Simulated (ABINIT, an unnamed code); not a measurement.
## How the form of the self-energy moves the gap of AlAs (F-43m)

Wanted: the gap of AlAs (F-43m) under several approximations, with cost.

Method: PBE and many-body steps on it, plane waves, in ABINIT 10.8.3.

**Experimental background.**

- Gap 3.018 eV: lowest direct gap at Gamma; earlier measurement quoted from literature, technique not stated; 300 K; bulk crystal (pure AlAs, literature value used as model input) (quoted in “Simultaneous Measurement of Mid-Infrared Refractive Indices in Thin-Film Heterostructures: Methodology and Results for GaAs/AlGaAs”, 2023, arxiv:2301.08293).

## (1) Starting point

The structure is cubic, space group F-43m (No. 216). Conventional cell: a = 5.661 Å, b = 5.661 Å, c = 5.661 Å, α = 90.00°, β = 90.00°, γ = 90.00°. Nearest to Al lie 4 As at 2.45 Å. Nearest to As lie 4 Al at 2.45 Å. Farther neighbours are not listed.

The cell and positions come from the Crystallography Open Database and are kept as given unless a step says otherwise.

## (2) Empty states on the mesh, 6×6×6 mesh, 428 bands

This step: ABINIT 10.8.3; DFT, PBE, plane waves, norm-conserving pseudopotentials.

The sums over transitions need many empty states on a uniform mesh; this step solves for them.

run.abi reads:

```
acell 3*1.0 Angstrom
rprim 
  0.000000000000 2.830400000000 2.830400000000
  2.830400000000 0.000000000000 2.830400000000
  2.830400000000 2.830400000000 -0.000000000000
ntypat 2
znucl 13 33
natom 2
typat 1 2
xred 
  0.000000000000 0.000000000000 0.000000000000
  0.250000000000 0.250000000000 0.250000000000
pp_dirpath "pseudos"
pseudos "Al.upf, As.upf"
ecut 44
ngkpt 6 6 6
nshiftk 1
shiftk 0 0 0
kptopt 1
chksymbreak 0
irdden 1
istwfk *1
nband 428
prtvol 0
optdriver 6
gwr_task "HDIAGO"
paral_kgb 0
occopt 1
indata_prefix "in"
outdata_prefix "out"
tmpdata_prefix "tmp"
```

The run is started by

```console
$ OMP_NUM_THREADS=1 mpirun -n 4 abinit run.abi > log
```

The program printed:

```text
.Version 10.8.3 of ABINIT. v10.8.2 released Aug 2026.

 Symmetries : space group F-4 3 m (#216); Bravais cF (face-center cubic)
[... echo of the input left out ...]
== DATASET  1 ==================================================================
-   mpi_nproc: 4, omp_nthreads: 1 (-1 if OMP is not activated)

--- !DatasetInfo
iteration_state: {dtset: 1, }
dimensions: {natom: 2, nkpt: 16, mband: 428, nsppol: 1, nspinor: 1, nspden: 1, mpw: 4314, }
cutoff_energies: {ecut:  44.0, pawecutdg:  -1.0, }
[...]
Indirect band gap semiconductor
 Fundamental gap:     1.436 (eV)
   VBM:     4.434 (eV) at k: [ 0.0000E+00,  0.0000E+00,  0.0000E+00]
   CBM:     5.870 (eV) at k: [ 5.0000E-01,  5.0000E-01,  0.0000E+00]
 Direct gap:         2.044 (eV) at k: [ 0.0000E+00,  0.0000E+00,  0.0000E+00]

== END DATASET(S) ==============================================================
================================================================================

 -outvars: echo values of variables after computation  --------
           etotal      0.0000000000E+00
            nband         428
             nkpt          16
          spgroup         216
 [... the other variables as echoed above ...]

 Calculation completed.
```

Run time: 3.8 min. Hardware: 4 MPI ranks of Arm Neoverse V1, shared host; peak memory 4.3 GiB.

This step gave:

* gap: 1.436 eV
* k of the valence top: 0, 0, 0
* k of the conduction bottom: 0.5, 0.5, 0
* least direct gap: 2.044 eV
* k points computed: 16
* lowest point of the top converged band, above the valence top: 236.9982 eV

On this mesh the gap is 1.436 eV.

The density comes from a self-consistent run that is not shown.

## (3) Screening, 6×6×6 mesh, 179 bands, screening to 212.2 eV

The RPA dielectric matrix is built and inverted for each q.

This step: RPA screening on PBE, plane waves, norm-conserving pseudopotentials.

run.abi: that of step 2 with these lines changed.

```diff
@@ -20,10 +20,11 @@
 chksymbreak 0
-irdden 1
 istwfk *1
-nband 428
-prtvol 0
-optdriver 6
-gwr_task "HDIAGO"
-paral_kgb 0
 occopt 1
+irdwfk 1
+optdriver 3
+nband 179
+ecuteps 7.8
+inclvkb 2
+awtr 1
+symchi 1
 indata_prefix "in"
```

The program printed:

```text
.Version 10.8.3 of ABINIT. v10.8.2 released Aug 2026.

 Symmetries : space group F-4 3 m (#216); Bravais cF (face-center cubic)
[... echo of the input left out ...]
== DATASET  1 ==================================================================
-   mpi_nproc: 4, omp_nthreads: 1 (-1 if OMP is not activated)

--- !DatasetInfo
iteration_state: {dtset: 1, }
dimensions: {natom: 2, nkpt: 16, mband: 179, nsppol: 1, nspinor: 1, nspden: 1, mpw: 4314, }
cutoff_energies: {ecut:  44.0, pawecutdg:  -1.0, }
electrons: {nelect:   2.60000000E+01, charge:   0.00000000E+00, occopt:   1.00000000E+00, tsmear:   1.00000000E-02, }

 SCREENING: Calculation of the susceptibility and dielectric matrices

 Based on a program developped by R.W. Godby, V. Olevano, G. Onida, and L. Reining.
 Incorporated in ABINIT by V. Olevano, G.-M. Rignanese, and M. Torrent.
.Using double precision arithmetic ; gwpc =  8

[... cell and pseudopotentials left out ...]
--------------------------------------------------------------------------------

 ==== K-mesh for the wavefunctions ====
 Number of points in the irreducible wedge :    16
[... list of points left out ...]
 Together with 24 symmetry operations and time-reversal symmetry
 yields   216 points in the full Brillouin Zone.

 ==== Q-mesh for the screening function ====
 Number of points in the irreducible wedge :    16
[... list of points left out ...]
 Together with 24 symmetry operations and time-reversal symmetry
 yields   216 points in the full Brillouin Zone.

 setmesh: FFT mesh size selected  =    32x   32x   32
          total number of points  =        32768

 vcoul_init : cutoff-mode = AUXILIARY_FUNCTION
 q-points for optical limit:   1
     1)      0.000010    0.000020    0.000030

- screening: taking advantage of time-reversal symmetry
- Maximum band index for partially occupied states nbvw = 13
- Remaining bands to be divided among processors   nbcw = 166
- Number of bands treated by each node ~41

 Number of electrons calculated from density =   26.0000; Expected =   26.0000
 average of density, n =  0.084958
 r_s =    1.4111
 omega_plasma =   28.1162 [eV]

 calculating chi0 at frequencies [eV] :
  1    0.000000E+00    0.000000E+00
  2    0.000000E+00    2.811624E+01

--------------------------------------------------------------------------------
  q-point number  1        q = ( 0.000000, 0.000000, 0.000000) [r.l.u.]
--------------------------------------------------------------------------------
[... chi0 elements left out ...]
 For q-point:  0.000010 0.000020 0.000030
  dielectric constant =  10.1390
  dielectric constant without local fields =  11.5102

  Average fulfillment of the sum rule on Im[epsilon] for q-point    1 :     53.47  [%]
[... wings left out ...]
  q-point number  2        q = ( 0.166667, 0.000000, 0.000000) [r.l.u.]
--------------------------------------------------------------------------------
[... chi0 elements left out ...]
  Average fulfillment of the sum rule on Im[epsilon] for q-point    2 :     60.70  [%]

 [... 14 further q-points ...]
```

It took 8.5 min on 4 MPI ranks; peak memory 2.5 GiB.

Numbers from this step:

```yaml
eps_infinity_with_local_fields_on_this_mesh_along_the_program_s_q_direction: 10.14
the_same_without_local_fields: 11.51
plasma_frequency: 28.12 eV
plane_waves_in_the_screening_matrix: 331
```

Local fields lower ε∞ by 12 %.

## (4) G0W0, Godby-Needs plasmon pole

The self-energy is evaluated for the states that the input lists, and the levels follow from it, in one-shot runs by the linearised quasiparticle equation.

This step: G0W0 on PBE, plane waves, norm-conserving pseudopotentials.

run.abi: that of step 3 with these lines changed.

```diff
@@ -23,8 +23,17 @@
 irdwfk 1
-optdriver 3
+optdriver 4
 nband 179
+gwcalctyp 0
+ecutsigx 44
+symsigma 1
+nkptgw 2
+kptgw 
+  0.0000000000 0.0000000000 0.0000000000
+  0.5000000000 0.5000000000 0.0000000000
+bdgw 
+  11 17
+  12 15
 ecuteps 7.8
-inclvkb 2
-awtr 1
-symchi 1
+irdscr 1
+ppmodel 1
 indata_prefix "in"
```

The program printed:

```text
.Version 10.8.3 of ABINIT. v10.8.2 released Aug 2026.

 Symmetries : space group F-4 3 m (#216); Bravais cF (face-center cubic)
[... echo of the input left out ...]
== DATASET  1 ==================================================================
-   mpi_nproc: 4, omp_nthreads: 1 (-1 if OMP is not activated)

--- !DatasetInfo
iteration_state: {dtset: 1, }
dimensions: {natom: 2, nkpt: 16, mband: 179, nsppol: 1, nspinor: 1, nspden: 1, mpw: 4314, }
cutoff_energies: {ecut:  44.0, pawecutdg:  -1.0, }
electrons: {nelect:   2.60000000E+01, charge:   0.00000000E+00, occopt:   1.00000000E+00, tsmear:   1.00000000E-02, }

 SIGMA: Calculation of the GW corrections

 Based on a program developped by R.W. Godby, V. Olevano, G. Onida, and L. Reining.
 Incorporated in ABINIT by V. Olevano, G.-M. Rignanese, and M. Torrent.
.Using double precision arithmetic ; gwpc =  8

[... cell and pseudopotentials left out ...]
--------------------------------------------------------------------------------

 ==== K-mesh for the wavefunctions ====
 Number of points in the irreducible wedge :    16
[... list of points left out ...]
 Together with 24 symmetry operations and time-reversal symmetry
 yields   216 points in the full Brillouin Zone.

 ==== Q-mesh for screening function ====
 Number of points in the irreducible wedge :    16
[... list of points left out ...]
 Together with 24 symmetry operations and time-reversal symmetry
 yields   216 points in the full Brillouin Zone.

 vcoul_init : cutoff-mode = AUXILIARY_FUNCTION
 q-points for optical limit:   1
     1)      0.000010    0.000020    0.000030
 setmesh: FFT mesh size selected  =    45x   45x   45
          total number of points  =        91125

 Number of electrons calculated from density =   26.0000; Expected =   26.0000
 average of density, n =  0.084958
 r_s =    1.4111
 omega_plasma =   28.1162 [eV]

 === KS Band Gaps ===
  >>>> For spin  1
   Minimum direct gap =   2.0442 [eV], located at k-point      :   0.0000  0.0000  0.0000
   Fundamental gap    =   1.4358 [eV], Top of valence bands at :   0.0000  0.0000  0.0000
                                       Bottom of conduction at :   0.5000  0.5000  0.0000
 SIGMA fundamental parameters:
 PLASMON POLE MODEL  1
 number of plane-waves for SigmaX                 4279
 number of plane-waves for SigmaC and W            331
 number of plane-waves for wavefunctions          4279
 number of bands                                   179
 number of independent spin polarizations            1
 number of spinorial components                      1
 number of k-points in IBZ                          16
 number of q-points in IBZ                          16
 number of symmetry operations                      24
 number of k-points in BZ                          216
 number of q-points in BZ                          216
 number of frequencies for dSigma/dE                 9
 frequency step for dSigma/dE [eV]                0.25
 number of omega for Sigma on real axis              0
 max omega for Sigma on real axis  [eV]           0.00
 zcut for avoiding poles [eV]                     0.10

 EPSILON^-1 parameters (SCR file):
 dimension of the eps^-1 matrix on file            331
 dimension of the eps^-1 matrix used               331
 number of plane-waves for wavefunctions          4279
 number of bands                                   179
 number of q-points in IBZ                          16
 number of frequencies                               2
 number of real frequencies                          1
 number of imag frequencies                          1

 matrix elements of self-energy operator (all in [eV])

 Perturbative Calculation

--- !SelfEnergy_ee
iteration_state: {dtset: 1, }
kpoint     : [   0.000,    0.000,    0.000, ]
spin       : 1
KS_gap     :    2.044
QP_gap     :    2.803
Delta_QP_KS:    0.759
data: !SigmaeeData |
     Band     E0 <VxcDFT>   SigX SigC(E0)      Z dSigC/dE  Sig(E)    E-E0       E
       11   4.434 -13.043 -14.842   0.937   0.784  -0.275 -13.719  -0.676   3.758
       12   4.434 -13.043 -14.842   0.937   0.784  -0.275 -13.719  -0.676   3.758
       13   4.434 -13.043 -14.842   0.937   0.784  -0.275 -13.719  -0.676   3.758
       14   6.478 -11.877  -7.948  -3.824   0.794  -0.259 -11.794   0.082   6.560
       15   8.727  -9.579  -5.167  -4.371   0.785  -0.275  -9.547   0.032   8.759
       16   8.727  -9.579  -5.167  -4.371   0.785  -0.275  -9.547   0.032   8.759
       17   8.727  -9.579  -5.167  -4.371   0.785  -0.275  -9.547   0.032   8.759

--- !SelfEnergy_ee
iteration_state: {dtset: 1, }
kpoint     : [   0.500,    0.500,    0.000, ]
spin       : 1
KS_gap     :    3.609
QP_gap     :    4.355
Delta_QP_KS:    0.746
data: !SigmaeeData |
     Band     E0 <VxcDFT>   SigX SigC(E0)      Z dSigC/dE  Sig(E)    E-E0       E
       12   2.260 -11.606 -14.375   1.656   0.771  -0.298 -12.464  -0.857   1.403
       13   2.260 -11.606 -14.375   1.656   0.771  -0.298 -12.464  -0.857   1.403
       14   5.870  -8.455  -4.893  -3.701   0.802  -0.247  -8.567  -0.112   5.758
       15   6.735  -9.162  -5.383  -3.774   0.799  -0.252  -9.158   0.004   6.738

== END DATASET(S) ==============================================================
================================================================================

 -outvars: echo values of variables after computation  --------
           etotal      0.0000000000E+00
            nband         179
             nkpt          16
          spgroup         216
 [... the other variables as echoed above ...]

 Calculation completed.
```

It took 59 s on 4 MPI ranks; peak memory 2.5 GiB; 3.9 min of CPU time.

This step gave:

```yaml
g0w0_gap_on_the_points_computed: 2 eV
starting_gap_on_the_mesh: 1.436 eV
k_of_the_valence_top: 0, 0, 0
k_of_the_conduction_bottom: 0.5, 0.5, 0
z_at_the_valence_top: 0.784
z_at_the_conduction_bottom: 0.802
least_direct_g0w0_gap_on_the_computed_points: 2.802 eV
```

The gap on the mesh goes from 1.44 eV to 2.00 eV, a correction of +0.56 eV.

## (5) G0W0, von der Linden-Horsch plasmon pole

run.abi: that of step 4 with these lines changed.

```diff
@@ -37,3 +37,3 @@
 irdscr 1
-ppmodel 1
+ppmodel 3
 indata_prefix "in"
```

The program printed:

```text
.Version 10.8.3 of ABINIT. v10.8.2 released Aug 2026.

 Symmetries : space group F-4 3 m (#216); Bravais cF (face-center cubic)
[... echo of the input left out ...]
== DATASET  1 ==================================================================
-   mpi_nproc: 4, omp_nthreads: 1 (-1 if OMP is not activated)

--- !DatasetInfo
iteration_state: {dtset: 1, }
dimensions: {natom: 2, nkpt: 16, mband: 179, nsppol: 1, nspinor: 1, nspden: 1, mpw: 4314, }
cutoff_energies: {ecut:  44.0, pawecutdg:  -1.0, }
electrons: {nelect:   2.60000000E+01, charge:   0.00000000E+00, occopt:   1.00000000E+00, tsmear:   1.00000000E-02, }

 SIGMA: Calculation of the GW corrections

 Based on a program developped by R.W. Godby, V. Olevano, G. Onida, and L. Reining.
 Incorporated in ABINIT by V. Olevano, G.-M. Rignanese, and M. Torrent.
.Using double precision arithmetic ; gwpc =  8

[... cell and pseudopotentials left out ...]
--------------------------------------------------------------------------------

 ==== K-mesh for the wavefunctions ====
 Number of points in the irreducible wedge :    16
[... list of points left out ...]
 Together with 24 symmetry operations and time-reversal symmetry
 yields   216 points in the full Brillouin Zone.

 ==== Q-mesh for screening function ====
 Number of points in the irreducible wedge :    16
[... list of points left out ...]
 Together with 24 symmetry operations and time-reversal symmetry
 yields   216 points in the full Brillouin Zone.

 vcoul_init : cutoff-mode = AUXILIARY_FUNCTION
 q-points for optical limit:   1
     1)      0.000010    0.000020    0.000030
 setmesh: FFT mesh size selected  =    45x   45x   45
          total number of points  =        91125

 Number of electrons calculated from density =   26.0000; Expected =   26.0000
[...]
number of omega for Sigma on real axis              0
 max omega for Sigma on real axis  [eV]           0.00
 zcut for avoiding poles [eV]                     0.10

 EPSILON^-1 parameters (SCR file):
 dimension of the eps^-1 matrix on file            331
 dimension of the eps^-1 matrix used               331
 number of plane-waves for wavefunctions          4279
 number of bands                                   179
 number of q-points in IBZ                          16
 number of frequencies                               2
 number of real frequencies                          1
 number of imag frequencies                          1

 matrix elements of self-energy operator (all in [eV])

 Perturbative Calculation

--- !SelfEnergy_ee
iteration_state: {dtset: 1, }
kpoint     : [   0.000,    0.000,    0.000, ]
spin       : 1
KS_gap     :    2.044
QP_gap     :    2.939
Delta_QP_KS:    0.894
data: !SigmaeeData |
     Band     E0 <VxcDFT>   SigX SigC(E0)      Z dSigC/dE  Sig(E)    E-E0       E
       11   4.434 -13.043 -14.842   0.149   0.870  -0.150 -14.478  -1.435   2.998
       12   4.434 -13.043 -14.842   0.149   0.870  -0.150 -14.478  -1.435   2.998
       13   4.434 -13.043 -14.842   0.149   0.870  -0.150 -14.478  -1.435   2.998
[...]
--- !SelfEnergy_ee
iteration_state: {dtset: 1, }
kpoint     : [   0.500,    0.500,    0.000, ]
spin       : 1
KS_gap     :    3.609
QP_gap     :    4.556
Delta_QP_KS:    0.947
data: !SigmaeeData |
     Band     E0 <VxcDFT>   SigX SigC(E0)      Z dSigC/dE  Sig(E)    E-E0       E
[...]
14   5.870  -8.455  -4.893  -4.426   0.887  -0.128  -9.221  -0.766   5.103
       15   6.735  -9.162  -5.383  -4.527   0.883  -0.132  -9.822  -0.661   6.074

== END DATASET(S) ==============================================================
================================================================================

 -outvars: echo values of variables after computation  --------
           etotal      0.0000000000E+00
            nband         179
             nkpt          16
          spgroup         216
 [... the other variables as echoed above ...]

 Calculation completed.
```

Wall time 22 s (4 MPI ranks); peak memory 2.3 GiB.

Numbers from this step:

| Item | Value |
| --- | --- |
| G0W0 gap on the points computed | 2.105 eV |
| starting gap on the mesh | 1.436 eV |
| k of the valence top | 0, 0, 0 |
| k of the conduction bottom | 0.5, 0.5, 0 |
| Z at the valence top | 0.87 |
| Z at the conduction bottom | 0.887 |
| least direct G0W0 gap on the computed points | 2.939 eV |

Against G0W0 in ABINIT (6×6×6 mesh, 179 bands, screening to 212.2 eV, Godby-Needs plasmon pole), the gap moves by +0.105 eV.

[end of part 1 of 2]

[Paths, hosts, dates, memory and timing lines, banners, echoed tables and standing remarks are left out of the program output.]

[Logs are printed without paths, hosts, clocks, repeated set-up lines and the standing remarks that a program may print on its own settings, such as how far it seeks lower states.]

[Runs of the session that timed out or met a known fault of the program may be left out.]

[Hosts, paths, dates, database ids (printed as entryN), source tags and the programs' standing remarks are cut or masked in the printed files.]

[G0W0 gaps are taken among the corrected bands and points alone; a level outside them can change the order at an edge.]

[Where the unnamed code stands beside ABINIT at settings called matched, ABINIT's density can come from a denser mesh and the files from another edition; pairs whose starting gaps differed by over 0.03 eV were left out, so agreement reads better than it is.]
